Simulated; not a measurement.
# Angle-resolved view of bilayer NbS2Br2, part 4 of 4

Aim: the bands that angle-resolved photoemission would see on bilayer NbS2Br2, and the vacuum level.

DFT, LDA, plane-wave PAW, default files, scalar-relativistic (the session's first sound run).

So far, gap on the k-mesh (eV): step 2 (the crystal that the slab is cut from) 1.34.

## 6. Constant-energy maps

This step: DFT, LDA, plane-wave PAW, default files, scalar-relativistic.

Analysers record intensity over the zone at fixed energy, so the same weights are taken on a square grid of wave vectors.

Input file input.yaml:

```yaml
crystal:
  lattice:
    - [6.6243185221, 1.0e-10, 0.0]
    - [-3.271995555, 5.7598299429, 0.0]
    - [0.0, 0.0, 25.8150256442]
  atoms:
    - { symbol: S, position: [0.3159605163, 0.3159605163, 0.6902645785] }
    - { symbol: Br, position: [0.1849010291, 0.7785265763, 0.6702808682] }
    - { symbol: Br, position: [0.7785265763, 0.1849010291, 0.6702808682] }
    - { symbol: S, position: [0.5662955483, 0.5662955483, 0.6465234985] }
    - { symbol: Nb, position: [0.4217229987, 0.1696647815, 0.6133027879] }
    - { symbol: Nb, position: [0.1696647815, 0.4217229987, 0.6133027879] }
    - { symbol: S, position: [0.0254655816, 0.0254655816, 0.5790627168] }
    - { symbol: Br, position: [0.4072630861, 0.8161789873, 0.5572966476] }
    - { symbol: Br, position: [0.8161789873, 0.4072630861, 0.5572966476] }
    - { symbol: S, position: [0.2775752607, 0.2775752607, 0.5360739779] }
    - { symbol: S, position: [0.6463275316, 0.6463275316, 0.4639260221] }
    - { symbol: Br, position: [0.5166397062, 0.107723805, 0.4427033524] }
    - { symbol: Br, position: [0.107723805, 0.5166397062, 0.4427033524] }
    - { symbol: S, position: [0.8984372107, 0.8984372107, 0.4209372832] }
    - { symbol: Nb, position: [0.7542380108, 0.5021797936, 0.3866972121] }
    - { symbol: Nb, position: [0.5021797936, 0.7542380108, 0.3866972121] }
    - { symbol: S, position: [0.357607244, 0.357607244, 0.3534765015] }
    - { symbol: Br, position: [0.7390017632, 0.145376216, 0.3297191318] }
    - { symbol: Br, position: [0.145376216, 0.7390017632, 0.3297191318] }
    - { symbol: S, position: [0.607942276, 0.607942276, 0.3097354215] }
kpoints:
  mp_grid: { grid: [6, 6, 1] }
scf:
  occupations: { method: fermi_dirac, width: 0.02 }
  n_extra_bands: 26
hamiltonian:
  xc: lda
  pseudopotentials: { kind: paw }
output:
  forces: true
  write_potential: true
  volumetric_format: []
  eigenstates:
    kpoints:
      - [0.2872979, -0.267663, 0.0]
      - [0.3466897, -0.2969988, 0.0]
      - [0.4060816, -0.3263346, 0.0]
      - [0.4654734, -0.3556704, 0.0]
      - [-0.4751347, -0.3850063, 0.0]
      - [-0.4157429, -0.4143421, 0.0]
      # [... 305 more points ...]
      - [-0.0593918, 0.0293358, 0.0]
      - [0.0, 0.0, 0.0]
    e_range: [-3.0, 1.5]
    unfold:
      supercell_matrix: [[1, 0, 0], [0, 1, 0], [0, 0, 1]]
      layers:
        axis: 3
        edges: [0.154787, 0.403817, 0.405917, 0.594083, 0.596182, 0.845211]
```

Started as:

```bash
$ dft run input.yaml --threads 4 --pin off --max-ram 14336MiB --backend cpu --events-out ev --progress --plain --runs-dir out
```

Numbers of over 12 decimals in the logs are rounded to 6 here.

The log of the run:

```text
[...]
Crystal: 20 atoms, lattice volume = 984.971 Å³
Basis set: ecut = 420 eV, 19175 PW (Γ)
Bands: 104, of which v1, the nominal top of the filled ones, is band 78 counted from 1 (77 counted from 0)
Symmetry: 4 space group operations
[...]
k-points: 13 of 36
[...]
SCF iter   1: F=—  HF=-46294.943697 eV  |F-HF|=—  |Δ(HF+E_count)|=         —  Δρ=4.56e-3  dr2=1.55e-1  ethr=1.77e-3  ⟨swp⟩=7.7  Hψ=6739  notcnv=0  defer=48
[...]
SCF iter   9: F=-46294.922385 eV  HF=-46294.922385 eV  |F-HF|=5.16e-9  |Δ(HF+E_count)|=   2.19e-7  Δρ=1.31e-6  dr2=3.98e-8  ethr=6.41e-11  ⟨swp⟩=24.6  Hψ=13226  notcnv=0
SCF 1 converged in 9 iterations: F = -46294.922385 eV  dr2 = 3.98e-8
[...]
SCF converged after 9 iterations
Free energy (F): -46294.922385 eV
[...]
Internal energy: -46294.922385 eV  (E = F + TS)
E sigma→0 (E₀):  -46294.922385 eV
Fermi energy:    0.796161 eV
[...]
--- Forces (eV/Å), atoms counted from 1 ---
  atom   1  S      0.00059420     0.00102093     0.09096979
  atom   2  Br     0.01244882     0.00331378     0.08939330
  atom   3  Br    -0.00326761     0.01246101     0.08939330
  atom   4  S     -0.01120601    -0.01925373     0.07335827
  atom   5  Nb    -0.01006604     0.00089115     0.08362760
  atom   6  Nb     0.00574684    -0.00831223     0.08362760
  atom   7  S      0.01210205     0.02079327     0.02601454
  atom   8  Br    -0.01422097    -0.00047476     0.02227224
  atom   9  Br     0.00661146    -0.01259960     0.02227224
  atom  10  S     -0.00055784    -0.00095846     0.01832823
  atom  11  S      0.00055784     0.00095846    -0.01832823
  atom  12  Br     0.01422097     0.00047476    -0.02227224
  atom  13  Br    -0.00661146     0.01259960    -0.02227224
  atom  14  S     -0.01210205    -0.02079327    -0.02601454
  atom  15  Nb    -0.00574684     0.00831223    -0.08362760
  atom  16  Nb     0.01006604    -0.00089115    -0.08362760
  atom  17  S      0.01120601     0.01925373    -0.07335827
  atom  18  Br    -0.01244882    -0.00331378    -0.08939330
  atom  19  Br     0.00326761    -0.01246101    -0.08939330
  atom  20  S     -0.00059420    -0.00102093    -0.09096979
  max |Σ_I F_I| component: 6.94e-17 eV/Å
--- Band table (eV; the first three rows and the last of 13) ---
  k-point 0: bands = [... 74 lower, -1.0861, -1.0123, -0.1485, -0.0450, 1.7396, 1.9194, 2.0854, 2.1198, ... 22 higher]
  k-point 1: bands = [... 74 lower, -0.9025, -0.8589, -0.1333, -0.0158, 1.6838, 1.8303, 2.0208, 2.1347, ... 22 higher]
  k-point 2: bands = [... 74 lower, -0.8725, -0.8429, -0.0811, 0.0543, 1.6040, 1.8198, 2.0036, 2.0671, ... 22 higher]
  k-point 12: bands = [... 74 lower, -0.9864, -0.8808, -0.0998, 0.1699, 1.3919, 1.5100, 2.0048, 2.1420, ... 22 higher]
```

It took 9.7 min on 4 threads of Arm Neoverse V2, shared host; peak memory 12 GiB.

This step gave:

```
free energy                                                         : -46294.9224 eV
Fermi energy                                                        : 0.7962 eV
gap on the k-mesh                                                   : 1.222 eV
ionisation potential, upper face                                    : 5.606 eV
upper vacuum level less the lowest empty level (Kohn–Sham affinity) : 4.384 eV
ionisation potential, lower face                                    : 5.606 eV
```

A(k, E = -0.30 eV), top over kx and ky. Zero: valence-band maximum; centre [0, 0, 0]; axes [1, 0, 0], [0, 1, 0].

Ten even steps from '_' (0.86 eV⁻¹) to '@' (1.25 eV⁻¹):
```
==::::::::--==++****++--::::::::::........________
--::::::::--==++++==--::....::::::::........______
::....::::::----==--::..__..::------::::::........
..__......::::::--::::..__..::======--::::::::::::
______........::::::::....::==++++++==--::::::::--
________........::::::::::==**####**==--::..::--==
__________..........::--==**%%%%%%**==::......--++
__________________..::--++%%@@@@%%**--..____..--**
..________________..::==##@@@@@@%%++--..__..::==**
......____________..--++##@@@@@@##==::....::--==**
::........________::==**%%@@@@%%++--::::::::--==++
::::........____..--++##%%%%%%**==--::::::::--====
----::::::......--==**%%%%%%**==--......::::::----
====--::::::::--==**%%%%%%##++--..____........::::
++==--::::::::--++%%@@@@%%**==::________........::
**==--::....::==##@@@@@@##++--..____________......
**==::..__..--++%%@@@@@@##==::..________________..
**--..____..--**%%@@@@%%++--::..__________________
++--......::==**%%%%%%**==--::..........__________
==--::..::--==**####**==::::::::::........________
--::::::::--==++++++==::....::::::::........______
::::::::::::--======::..__..::::--::::::......__..
........::::::------::..__..::--==----::::::....::
______........::::::::....::--==++++==--::::::::--
________........::::::::::--++****++==--::::::::==
```
Columns: kx (Å⁻¹) from -0.676 to 0.676; rows upwards: ky (Å⁻¹) from -0.676 to 0.676.

A(k, E = -0.80 eV), top over kx and ky. Zero: valence-band maximum; centre [0, 0, 0]; axes [1, 0, 0], [0, 1, 0].

Values in eV⁻¹, 12 rows by 16 columns, each cell a mean:
```
0.76 0.74 0.79 0.95 1.12 1.19 1.13 0.85 0.74 0.78 0.83 0.80 0.75 0.70 0.66 0.64
0.67 0.70 0.76 0.84 0.94 0.97 0.88 0.74 0.76 0.94 1.05 1.00 0.88 0.78 0.72 0.69
0.63 0.65 0.68 0.71 0.76 0.78 0.75 0.75 0.90 1.20 1.23 1.15 0.95 0.78 0.74 0.81
0.65 0.64 0.63 0.64 0.67 0.69 0.70 0.79 1.03 1.31 1.29 1.10 0.83 0.73 0.82 1.06
0.74 0.70 0.66 0.64 0.63 0.63 0.64 0.73 0.93 1.12 1.06 0.86 0.75 0.77 0.98 1.20
0.89 0.82 0.75 0.70 0.66 0.63 0.63 0.65 0.70 0.76 0.75 0.72 0.74 0.81 0.97 1.09
1.09 0.97 0.81 0.74 0.72 0.75 0.76 0.70 0.65 0.63 0.63 0.66 0.70 0.75 0.82 0.89
1.20 0.98 0.77 0.75 0.86 1.06 1.12 0.93 0.73 0.64 0.63 0.63 0.64 0.66 0.70 0.74
1.06 0.82 0.73 0.83 1.10 1.29 1.31 1.03 0.79 0.70 0.69 0.67 0.64 0.63 0.64 0.65
0.81 0.74 0.78 0.95 1.15 1.23 1.20 0.90 0.75 0.75 0.78 0.76 0.71 0.68 0.65 0.63
0.69 0.72 0.78 0.88 1.00 1.05 0.94 0.76 0.74 0.88 0.97 0.94 0.84 0.76 0.70 0.67
0.64 0.66 0.70 0.75 0.80 0.83 0.78 0.74 0.85 1.13 1.19 1.12 0.95 0.79 0.74 0.76
```
Columns: kx (Å⁻¹) from -0.676 to 0.676; rows upwards: ky (Å⁻¹) from -0.676 to 0.676.

Levels are drawn here with a half width of 0.2 eV, so heights of A(k,E) don't compare between steps with other widths.

In the map at -0.30 eV the intensity peaks 0.25 Å⁻¹ from the map's centre (the map runs past the first zone), and 100 % of the points pass 30 % of that peak; the grid step of 0.06 Å⁻¹ is coarse against sharp contours.

## 7. Results

```yaml
ionisation_potential: 5.61 eV
electron_affinity_kohn_sham: 4.38 eV
```

The valence top of bilayer NbS2Br2 lies 5.61 eV below the vacuum and the lowest empty level 4.38 eV. At 21.2 eV the valence spectrum has its highest listed peaks within 9.55 eV at 0.2 eV (Nb 4d), 2.1 eV (Br 4p) and 3.6 eV (Br 4p). At 1486.7 eV the valence spectrum has its highest listed peaks within 13 eV at 2.1 eV (Br 4p), 3.6 eV (Br 4p) and 11.1 eV (S 3s), and the deeper Br 4s line at 14.7 eV is higher still. The shell named is the one with most of the intensity, cross sections included, not always the one with most states there. In the main run, from 1486.7 eV towards hard X-rays the Br 4s share grows by 19 points, as its cross section falls more slowly with photon energy than those of the shells it gains on. With PBEsol, the ionisation potential moves from 5.61 to 5.41 eV. The structure comes from a computed Materials Project entry, not from a measurement. The in-plane lattice is the parent's, not this functional's own, and band edges are sensitive to such strain. The affinity uses the Kohn–Sham gap, which is too small, so the true affinity is lower and the true ionisation potential usually higher.

[Logs are printed without paths, hosts, clocks, repeated set-up lines and the standing remarks that a program may print on its own settings, such as how far it seeks lower states.]

[Hosts, paths, dates, database ids (printed as entryN), source tags and the programs' standing remarks are cut or masked in the printed files.]

[Maps of the electrostatic potential energy from the program leave out the sawtooth potential of an applied field or a dipole correction, so their vacuum need not be flat; work functions include it.]
